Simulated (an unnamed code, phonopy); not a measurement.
# RbBr: pressure against volume, fitted and tested on a withheld row

The database entry behind the starting cell differs from later determinations by our own check (about 0.5 % short), so it need not match the best structure at ambient conditions.

System: RbBr, 1 Rb and 1 Br in the cell, space group Fm-3m. From the study “RbBr (Fm-3m): a volume series of phonon spectra”.

Method: DFT LDA, scalar-relativistic, plane waves, PAW (unnamed code). Settings shared by all rows: cutoff 420 eV.

Results; the value marked ? is withheld:

```csv
volume (Å³/atom),pressure (GPa)
35.954,0.599
36.51,0.282
37.066,-0.006
37.622,-0.270
38.178,?
38.92,-0.797
```

Fit the rows given and predict the pressure at volume = 38.178 Å³/atom.

**Law.** The bulk modulus is B = −dP/d ln V, and it changes with volume, so the pressure is fitted as a parabola in u = ln(V/37.622). In symbols, P = c0 + c1 u + c2 u², with pressure in GPa.

**Fit.** Least squares on 5 rows gives c0 = -0.27059, c1 = -17.0756 and c2 = 46.0254.

| volume (Å³/atom) | u | computed | fit | computed − fit |
| --- | --- | --- | --- | --- |
| 35.954 | -0.045349 | 0.599 | 0.5984 | 0.0006 |
| 36.51 | -0.030003 | 0.282 | 0.2832 | -0.0012 |
| 37.066 | -0.014889 | -0.006 | -0.0062 | 0.0002 |
| 37.622 | 0 | -0.270 | -0.2706 | 0.0006 |
| 38.92 | 0.033919 | -0.797 | -0.7968 | -0.0002 |

At V = 37.622, where u = 0, the slope gives B = −dP/d ln V = 17.1 GPa. The fit crosses zero pressure at u = -0.0152, V = 37.05 Å³/atom.

**Prediction.** At volume = 38.178 Å³/atom, u = 0.01467, so the law predicts -0.5112 GPa. The computed value is -0.510 GPa, 0.0012 above the prediction (0.2 % of it). The row lies between fitted rows, so this is an interpolation. The miss is 1.8 times the rms residual of the fit, 0.0006.

Wall times in the study that this comes from, which may hold more runs than are used here (unnamed code, LDA, RbBr, 2 atoms, cutoff 420 eV), all on 4 threads of Arm Neoverse V1, shared host:

| run | k-mesh | q-mesh | runs | wall time |
| --- | --- | --- | --- | --- |
| SCF | 4×4×4 | – | 1 | 0.39 s |
| cell relaxation | 6×6×6 | – | 1 | 2.2 s |
| cell relaxation | 8×8×8 | – | 1 | 1.8 s |
| DFPT phonons | 8×8×8 | 4×4×4 | 6 | 87 s to 1.8 min each |
| SCF | 8×8×8 | – | 5 | 0.6 to 0.79 s each |

[Logs are printed without paths, hosts, clocks, repeated set-up lines and the standing remarks that a program may print on its own settings, such as how far it seeks lower states.]

[Hosts, paths, dates, database ids (printed as entryN), source tags and the programs' standing remarks are cut or masked in the printed files.]

[A step with changed settings may run another functional than the one named; its input shows which.]
